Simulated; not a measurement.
System: GdSi2Pt2, space group I4/mmm.

```xyz
5
Lattice="-2.1259 2.1259 5.0302 2.1259 -2.1259 5.0302 2.1259 2.1259 -5.0302" Properties=species:S:1:pos:R:3 pbc="T T T"
Gd    0.0000    0.0000    0.0000
Si    2.1259    0.0000    2.5151
Si    0.0000    2.1259    2.5151
Pt    0.0000    0.0000    6.3787
Pt    0.0000    0.0000    3.6816
```

Level of theory: LDA with U = 6 eV on Gd f; plane-wave spin-polarised DFT, collinear, default PAW files, self-consistent single point. Run with cutoff 420 eV, 12×12×12 k-mesh, Fermi-Dirac occupations, smearing width 0.15 eV, search for lower states off, initial order ferro +, supercell matrix ([1, 0, 0], [0, 1, 0], [0, 0, 1]), start orbitals atoms, PAW set soft 2, starting moments 7 0 0 0 0 μB. The run is spin-polarised. Functional: LDA with U = 6 eV on Gd f. The cell is a computed entry of a database, at its computed volume; whether it is the phase that this substance takes at low temperature was not checked, so the results belong to this structure alone. The program's own search for lower states was off in the run that this rests on. The 4f shell is half filled, so it carries no orbital moment to first order.

Q: What does the calculation give for the site moment?

By Hund's rule a half-filled 4f shell holds seven parallel spins, so Gd carries about 7 μB. The site moments add up to 7.05 μB, near the cell's 7.13 μB; the rest lies between the atoms. Symmetry leaves 3 kinds of site among the 5 atoms, and equivalent atoms carry values of equal size. Of the site moment by atom, the largest in size is 7.09 μB, on Gd1.

Site moment by atom:

```tsv
atom	site moment (μB)
Gd1	7.09
Si2	-0.01
Si3	-0.01
Pt4	-0.01
Pt5	-0.01
```

Cost of the run (SCF, LDA+U, spin-polarised, GdSi2Pt2, 5 atoms, k-mesh 12×12×12, cutoff 420 eV): 45 s of wall time on 4 threads of Arm Neoverse V1, shared host.

[Logs and program files are shortened in this print: banners, set-up blocks, solver, clock and traceback lines can be left out without a mark of their own.]

[Logs are printed without paths, hosts, clocks, repeated set-up lines and the standing remarks that a program may print on its own settings, such as how far it seeks lower states.]

[Hosts, paths, dates, database ids (printed as entryN), source tags and the programs' standing remarks are cut or masked in the printed files.]

[Where a cell is said to come from a database of computed structures, the database is the Materials Project.]
